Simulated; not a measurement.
# Bands by layer and vacuum level of trilayer ZrSeS, part 4 of 5

Aim: the bands that angle-resolved photoemission would see on trilayer ZrSeS, and the vacuum level.

DFT, LDA, plane-wave PAW, default files, scalar-relativistic (the session's first sound run).

So far, gap on the k-mesh (eV): step 2 (the crystal that the slab is cut from) 0.587.

**4. Bands by layer (continued)**

Shapes are the site's partial DOS without matrix elements, which overweights lines from ligand s bands. Emission peaks, by row:

```
                        line  energy (eV)  height (%)
                    S K-beta       -3.027         100
         S K-beta, E along x       -3.027       114.4
         S K-beta, E along x       -1.477        49.5
         S K-beta, E along y       -3.027       114.4
         S K-beta, E along y       -1.477        49.5
         S K-beta, E along z       -3.627       72.41
         S K-beta, E along z       -2.427        82.9
                      S L2,3       -11.98         100
                  Zr L-beta2       -12.03       20.29
                  Zr L-beta2       -2.977         100
           Se K-beta valence       -1.827         100
Se K-beta valence, E along x       -1.927       99.97
Se K-beta valence, E along y       -1.927       99.97
Se K-beta valence, E along z       -1.627         101
                    Se L3-N1       -12.03         100
```

Recipe: projected DOS times atomic cross section and asymmetry factor (linear light, 0° from the polarisation), occupied states only, Fermi edge at 300 K, a Lorentzian width of 0.2 eV growing by 0.03 eV per eV of binding energy, and a resolution of 0.2 eV. Each atom is damped by exp[−depth/(λ cos θ)], θ = 0° from the normal, λ from the universal curve. Curves are cut 10 eV under the photon energy, above any shell that the free atom's threshold puts out of reach, or at the lower edge of the window: 10.8 eV at 21.2 eV, 29.3 eV at 40.8 eV, 29.3 eV at 100 eV, 29.3 eV at 1486.7 eV and 29.3 eV at 9251.7 eV. A star in tables and legends marks shells that hold the states left over by the projection (0.6 % of the filled ones), a stand-in for orbitals that the files don't project on. Matrix elements of the solid and inelastic losses aren't modelled, nor non-dipole terms, which matter above 3 keV.

How the area divides among the shells (%):

```
shell  21.2 eV  40.8 eV  100 eV  1486.7 eV  9251.7 eV
 S 3s      0.0      5.8    23.0        9.2       10.7
 S 3p     27.1      3.6    54.5        4.4        0.6
Zr 5s      0.0      0.2     0.8        0.6        1.8
Zr 4p      0.0     65.3     9.4       58.3       53.0
Zr 4d     35.4     19.6     1.1        5.8        0.7
Se 4s      0.0      1.1     7.7        9.1       24.8
Se 4p     37.4      4.2     3.5       12.5        8.2
```

Regions along c: top from 20.1 to 26.2 Å, middle from 13.1 to 17.3 Å, bottom from 4.3 to 10.4 Å.

States with weight above 0.08 nearest the zero at K of the zone, within the window kept, -5.0 to 4.0 eV (levels that the program groups as degenerate share a row):

```
E (eV)  weight, total  weight, top  weight, middle  weight, bottom
 -2.15           1.00         0.35            0.12            0.18
 -2.11           1.00         0.14            0.33            0.23
 -2.01           1.00         0.19            0.08            0.47
 -1.95           1.00         0.21            0.06            0.30
 -1.89           1.00         0.06            0.38            0.29
 -1.85           1.00         0.14            0.40            0.12
 -1.60           1.00         0.07            0.45            0.16
  1.60           1.00         0.55            0.30            0.03
  1.67           1.00         0.27            0.39            0.20
  1.74           1.00         0.03            0.29            0.49
```

States with weight above 0.08 nearest the zero at Γ of the zone, within the window kept, -5.0 to 4.0 eV (levels that the program groups as degenerate share a row):

```
E (eV)  weight, total  weight, top  weight, middle  weight, bottom
 -1.86           1.00         0.16            0.27            0.27
 -0.95           1.00         0.26            0.09            0.30
 -0.38           2.00         0.28            1.00            0.13
 -0.22           2.00         0.45            0.27            0.41
 -0.09           2.00         0.07            0.56            0.83
 -0.01           1.00         0.14            0.37            0.17
  1.00           2.00         1.36            0.38            0.02
  1.05           2.00         0.34            1.28            0.23
  1.11           2.00         0.01            0.32            1.22
  2.01           1.00         0.41            0.27            0.07
```

States with weight above 0.08 nearest the zero at M of the zone, within the window kept, -5.0 to 4.0 eV (levels that the program groups as degenerate share a row):

```
E (eV)  weight, total  weight, top  weight, middle  weight, bottom
 -2.36           1.00         0.05            0.40            0.12
 -2.03           1.00         0.16            0.26            0.35
 -1.49           1.00         0.14            0.46            0.13
 -1.44           1.00         0.22            0.10            0.34
 -1.25           1.00         0.20            0.08            0.33
 -1.06           1.00         0.05            0.39            0.33
 -0.88           1.00         0.12            0.37            0.20
  0.64           1.00         0.60            0.19            0.02
  0.67           1.00         0.14            0.65            0.01
  0.73           1.00         0.01            0.04            0.55
```

The largest force component on a free atom is 0.120 eV/Å. The relaxation held a dispersion term that this run leaves out, so the two needn't agree; the term doesn't enter the levels.

**5. With r²SCAN**

This step: DFT, r2SCAN, plane-wave PAW, default files, scalar-relativistic.

The run is repeated with r²SCAN on the same cell, to see how much the levels hang on the functional.

Input file input.yaml:

```yaml
crystal:
  lattice:
    - [3.750023834, 0.0, 0.0]
    - [-1.875011917, 3.247615905, 0.0]
    - [0.0, 0.0, 30.4669296822]
  atoms:
    - { symbol: S, position: [0.3333333333, 0.6666666667, 0.7277272597] }
    - { symbol: Zr, position: [0.0, 0.0, 0.6842556384] }
    - { symbol: Se, position: [0.6666666667, 0.3333333333, 0.632606024] }
    - { symbol: S, position: [0.3333333333, 0.6666666667, 0.5475591502] }
    - { symbol: Zr, position: [0.0, 0.0, 0.5039188504] }
    - { symbol: Se, position: [0.6666666667, 0.3333333333, 0.452400638] }
    - { symbol: S, position: [0.3333333333, 0.6666666667, 0.3673105285] }
    - { symbol: Zr, position: [0.0, 0.0, 0.3236099035] }
    - { symbol: Se, position: [0.6666666667, 0.3333333333, 0.2721319253] }
kpoints:
  mp_grid: { grid: [12, 12, 1] }
scf:
  occupations: { method: fermi_dirac, width: 0.02 }
  n_extra_bands: 12
hamiltonian:
  xc: r2scan
  pseudopotentials: { kind: paw }
output:
  forces: true
  write_potential: true
  volumetric_format: []
  eigenstates:
    kpoints:
      - [0.33333333, 0.33333333, 0.0]
      - [0.31666667, 0.31666667, 0.0]
      - [0.3, 0.3, 0.0]
      - [0.28333333, 0.28333333, 0.0]
      - [0.26666667, 0.26666667, 0.0]
      - [0.25, 0.25, 0.0]
      # [... 40 more points ...]
      - [0.36666667, 0.26666667, 0.0]
      - [0.35, 0.3, 0.0]
    e_range: [-8.0, 6.0]
    unfold:
      supercell_matrix: [[1, 0, 0], [0, 1, 0], [0, 0, 1]]
      layers:
        axis: 3
        edges: [0.140842, 0.341759, 0.430633, 0.569226, 0.658431, 0.859016]
efield:
  axis: 3
  dipole_correction: true
```

Run with:

```console
$ dft run input.yaml --threads 4 --pin off --max-ram 8192MiB --backend cpu --events-out ev --progress --plain --runs-dir out
```

Numbers of over 12 decimals in the logs are rounded to 6 here.

The log of the run:

```text
[...]
Crystal: 9 atoms, lattice volume = 371.046 Å³
Basis set: ecut = 500 eV, 9351 PW (Γ), exchange–correlation on 120×120×900 points (64 copies of the dense FFT grid, shifted against one another)
Bands: 63, of which v1, the nominal top of the filled ones, is band 51 counted from 1 (50 counted from 0)
Symmetry: 6 space group operations
[...]
k-points: 19 of 144 (time reversal used)
[...]
SCF iter   1: F=—  HF=-31751.677202 eV  |F-HF|=—  |Δ(HF+E_count)|=         —  Δρ=6.82e-3  dr2=4.45e-1  dr2_τ=8.80e-2  ethr=1.77e-3  p=0.036 e·Å  D=1.76e-2 V/Å  ΔV_dip=-0.54 eV  dr2_dipole=3.96e-3  V_vac-E_F(+/−)=5.09/5.62 eV  ⟨swp⟩=6.8  Hψ=4583  notcnv=0  defer=3
[...]
SCF iter  10: F=-31751.702350 eV  HF=-31751.702350 eV  |F-HF|=2.94e-8  |Δ(HF+E_count)|=   1.56e-7  Δρ=1.82e-6  dr2=3.93e-8  dr2_τ=1.30e-9  ethr=9.80e-11  p=0.020 e·Å  D=9.82e-3 V/Å  ΔV_dip=-0.30 eV  dr2_dipole=2.39e-9  V_vac-E_F(+/−)=5.42/5.72 eV  ⟨swp⟩=19.5  Hψ=9096  notcnv=0
SCF 1 converged in 10 iterations: F = -31751.702350 eV  dr2 = 3.93e-8
[...]
SCF converged after 10 iterations
Free energy (F): -31751.702350 eV
[...]
Internal energy: -31751.702350 eV  (E = F + TS)
E sigma→0 (E₀):  -31751.702350 eV
Fermi energy:    2.629346 eV
Dipole field:    D = 0.009772 V/Å  (p = 0.020039 e·Å, saw-weighted, corrected)
Work function:   Φ+ = 5.4193 eV   Φ− = 5.7171 eV
[...]
--- Forces (eV/Å), atoms counted from 1 ---
  atom   1  S      0.00000000    -0.00000000     0.58080698
  atom   2  Zr     0.00000000    -0.00000000     0.01432408
  atom   3  Se     0.00000000     0.00000000    -0.05555150
  atom   4  S      0.00000000    -0.00000000     0.16213196
  atom   5  Zr     0.00000000    -0.00000000    -0.08059038
  atom   6  Se     0.00000000     0.00000000    -0.08291693
  atom   7  S      0.00000000    -0.00000000     0.14755507
  atom   8  Zr     0.00000000    -0.00000000    -0.16937957
  atom   9  Se    -0.00000000     0.00000000    -0.51641903
  max |Σ_I F_I| component: 3.93e-5 eV/Å
--- Band table (eV; the first three rows and the last of 19) ---
  k-point 0: bands = [... 47 lower, 1.8539, 2.0162, 2.0162, 2.1308, 3.4660, 3.4660, 3.5408, 3.5408, ... 8 higher]
  k-point 1: bands = [... 47 lower, 1.5695, 1.6428, 1.8144, 2.1424, 3.5458, 3.6300, 3.7226, 3.7234, ... 8 higher]
  k-point 2: bands = [... 47 lower, 1.2604, 1.4415, 1.5432, 1.9709, 3.5244, 3.6120, 3.7034, 4.2308, ... 8 higher]
  k-point 18: bands = [... 47 lower, 0.1178, 0.1703, 0.1968, 0.4671, 4.1191, 4.2056, 4.3020, 4.7705, ... 8 higher]
```

Elapsed: 74 s, on 4 threads of Arm Neoverse V2, shared host; peak memory 1.9 GiB; 4.9 min of CPU time.

Numbers from this step:

```
free energy                                                         : -31751.7023 eV
Fermi energy                                                        : 2.629 eV
gap on the k-mesh                                                   : 0.9640 eV
ionisation potential, upper face                                    : 5.905 eV
upper vacuum level less the lowest empty level (Kohn–Sham affinity) : 4.941 eV
ionisation potential, lower face                                    : 6.204 eV
```

A(k,E), total over k along the path and E. Zero: valence-band maximum.

Values in eV⁻¹, 12 rows by 16 columns, each cell a mean:
```
0.9 1.5 2.1 2.4 2.4 1.8 0.7 1.2 2.2 2.2 1.1 0.6 0.6 0.7 0.9 0.9
4.3 4.0 3.6 3.0 2.7 1.9 1.2 1.5 2.4 3.4 4.6 4.9 4.9 4.9 4.8 4.4
3.8 4.0 4.2 4.6 4.7 3.7 2.8 3.2 3.7 2.6 1.2 0.7 0.6 0.9 2.6 3.7
0.4 0.5 0.7 1.0 1.4 3.2 4.8 4.1 2.6 2.6 2.6 2.6 2.6 2.5 1.1 0.5
0.2 0.2 0.3 0.4 1.0 1.8 3.6 2.6 1.3 0.8 0.5 0.5 0.5 0.4 0.2 0.2
0.5 0.8 2.2 2.9 4.0 5.3 4.1 5.0 4.8 4.2 3.2 2.6 2.4 1.6 0.8 0.5
5.5 4.7 4.0 3.8 3.6 1.8 1.3 1.4 2.7 2.5 3.3 3.9 3.8 4.5 4.8 5.5
3.6 5.0 4.8 4.4 3.1 2.4 2.3 2.3 2.8 4.3 4.6 5.1 5.5 5.4 5.5 3.7
6.4 4.9 4.7 4.7 4.4 4.7 4.7 4.7 4.4 4.3 4.1 2.9 2.7 3.0 3.7 6.2
1.5 2.0 1.6 1.5 1.6 1.6 1.6 1.6 1.6 1.6 1.9 2.7 2.7 2.7 2.6 1.5
0.2 0.2 0.2 0.2 0.2 0.2 0.2 0.2 0.2 0.2 0.2 0.3 0.4 0.3 0.2 0.2
0.1 0.1 0.1 0.1 0.1 0.1 0.1 0.1 0.1 0.1 0.1 0.1 0.1 0.1 0.1 0.1
```
Columns: k along the path (Å⁻¹) from 0 to 2.64; rows upwards: E (eV) from -7.21 to 4.59.

Peaks of A(k,E) at the labelled points: for each region the eleven nearest the zero at most, each over 6 % of that point's highest, and the highest may be left out; weight and spread sum the levels within three half widths or 0.3 eV, so near peaks share levels. Peaks of the spectral function, the first 40 of 93 rows:

```
point  weight on  E (eV)  A (1/eV)  weight near the peak  rms spread of levels (eV)
    K      total   -4.07     10.28                     7                      0.146
    K      total   -3.47     5.561                     4                       0.18
    K      total   -2.03     10.12                     8                      0.218
    K      total    2.07     5.721                     3                      0.075
    K      total    2.87     6.738                     5                      0.169
    K        top   -4.01      2.91                 1.685                      0.108
    K        top   -2.59     1.677                 1.288                      0.188
    K        top   -2.19      1.75                 1.746                      0.244
    K        top    1.99     1.843                 0.853                      0.039
    K        top    2.65     1.965                 1.095                      0.129
    K        top    2.93     1.425                 1.672                      0.251
    K        top    3.09     1.426                 0.991                      0.181
    K     middle   -4.11     3.304                 2.188                       0.14
    K     middle   -3.49     1.437                 0.894                      0.178
    K     middle   -2.45     1.593                 1.294                        0.2
    K     middle   -1.99     2.551                  1.85                      0.185
    K     middle    2.07     2.013                 0.976                      0.056
    K     middle    2.75     2.327                 1.432                      0.121
    K     middle    3.31     1.238                 1.011                      0.195
    K     bottom   -3.79     1.064                 1.491                      0.263
    K     bottom   -3.43     2.132                 1.259                      0.164
    K     bottom   -2.03     2.922                 2.015                      0.195
    K     bottom    2.15     1.563                 0.713                       0.04
    K     bottom    2.89     2.212                 1.571                      0.181
    Γ      total   -4.93     2.443                     1                          0
    Γ      total   -4.37     2.683                     1                          0
    Γ      total   -3.37     11.59                     7                       0.12
    Γ      total   -1.87     2.494                     1                          0
    Γ      total   -0.93     3.077                     1                          0
    Γ      total   -0.27     8.924                     7                      0.157
    Γ      total    1.41     11.15                     6                      0.064
    Γ      total    2.57     5.013                     3                      0.099
    Γ        top   -4.93     0.469                 0.174                          0
    Γ        top   -4.37     0.881                 0.346                          0
    Γ        top   -3.43     3.684                  1.97                       0.09
    Γ        top   -1.87     0.445                 0.171                          0
    Γ        top   -0.93     0.699                 0.253                          0
    Γ        top   -0.33      1.41                 0.928                      0.147
    Γ        top    1.33     3.643                 1.721                      0.021
    Γ        top    2.45      1.29                 0.664                      0.068
```

From the valence-band maximum. Planar mean, electrostatic potential against z:

```
z (Å)  planar mean, electrostatic potential (eV)
    0                                       6.05
    1                                       6.15
    2                                       6.20
    3                                       6.20
    4                                       6.20
    5                                       6.20
    6                                       6.17
    7                                       5.35
    8                                      -1.27
    9                                      -4.93
   10                                      -12.5
   11                                      -6.06
   12                                       2.64
   13                                       1.67
   14                                      -2.99
   15                                      -10.3
   16                                      -7.95
   17                                      -3.26
   18                                       4.44
   19                                      -1.57
   20                                      -5.14
   21                                      -12.6
   22                                      -6.11
   23                                       2.97
   24                                       5.79
   25                                       5.90
   26                                       5.90
   27                                       5.91
   28                                       5.91
   29                                       5.91
   30                                       6.01
```

Levels are drawn here with a half width of 0.15 eV, so heights of A(k,E) don't compare between steps with other widths.

The two runs compared:

```
                                                                quantity  this run  base run  difference
                                   ionisation potential, upper face (eV)     5.905    5.8841      0.0209
upper vacuum level less the lowest empty level (Kohn–Sham affinity) (eV)    4.9411    5.2439      -0.303
                                                  gap on the k-mesh (eV)   0.96395   0.64015       0.324
```

The two runs differ clearly in the gap on the k-mesh: 0.964 eV against 0.640 eV.

(Continued in part 5 of 5.)

[Logs are printed without paths, hosts, clocks, repeated set-up lines and the standing remarks that a program may print on its own settings, such as how far it seeks lower states.]

[Hosts, paths, dates, database ids (printed as entryN), source tags and the programs' standing remarks are cut or masked in the printed files.]

[Maps of the electrostatic potential energy from the program leave out the sawtooth potential of an applied field or a dipole correction, so their vacuum need not be flat; work functions include it.]
